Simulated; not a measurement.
**PbS (Fm-3m): least direct gap against volume**

The cell of PbS (Fm-3m) is scaled evenly and the response computed anew at each volume, on one mesh.

Cell: a, b, c = 4.194, 4.194, 4.194 Å (primitive vectors), 2 atoms.

Method: PBE, independent particles, k-mesh 8×8×8 with interpolation inside its cells, Gaussian parameter 0.1 eV.

Launch of the response step: `dft run input.yaml --threads 4 --pin off --max-ram 8192MiB --backend cpu --events-out ev --progress --plain --runs-dir out`. The series took 30 s in all, on 4 threads of AMD EPYC 9R14 (Zen 4), with other jobs on the host.

```tsv
V/V₀	V (Å³, primitive cell)	least direct gap (eV)
0.94	49.04	0.107
0.96	50.08	0.197
0.98	51.13	0.281
1.00	52.17	0.358
1.02	53.21	?
1.04	54.26	0.494
1.06	55.30	0.555
```

For small changes the quantity should be close to linear in ln V.

Working, on the rows shown:

| x = ln(V/V₀) | y = least direct gap |
| --- | --- |
| -0.0618754 | 0.107 |
| -0.040822 | 0.197 |
| -0.0202027 | 0.281 |
| 0 | 0.358 |
| 0.0392207 | 0.494 |
| 0.0582689 | 0.555 |

Means: x̄ = -0.0042351, ȳ = 0.332. Σ(x − x̄)(y − ȳ) = 0.03981, Σ(x − x̄)² = 0.01073. Slope = 0.03981 / 0.01073 = 3.711; intercept = ȳ − slope · x̄ = 0.34771. The line misses the rows shown by at most 0.011 eV.

**Question.** Fill in the last column of the withheld row.

**Answer.** At x = 0.019803 the line gives y = 0.42119 eV. The run gave 0.429 eV, so the interpolation is off by 0.0078 eV, 1.7 % of the range in the table.

Between the rows on either side of x = 0 the slope is (0.429 − 0.281) / (0.019803 − (-0.020203)) = 3.7. That is a volume deformation potential of 3.7 eV: the least direct gap on this mesh narrows by 37 meV for each per cent of compression. The cell comes from an older database entry, whose edges can be off by a per cent or so. Spin-orbit coupling is left out.

[Logs are printed without paths, hosts, clocks, repeated set-up lines and the standing remarks that a program may print on its own settings, such as how far it seeks lower states.]
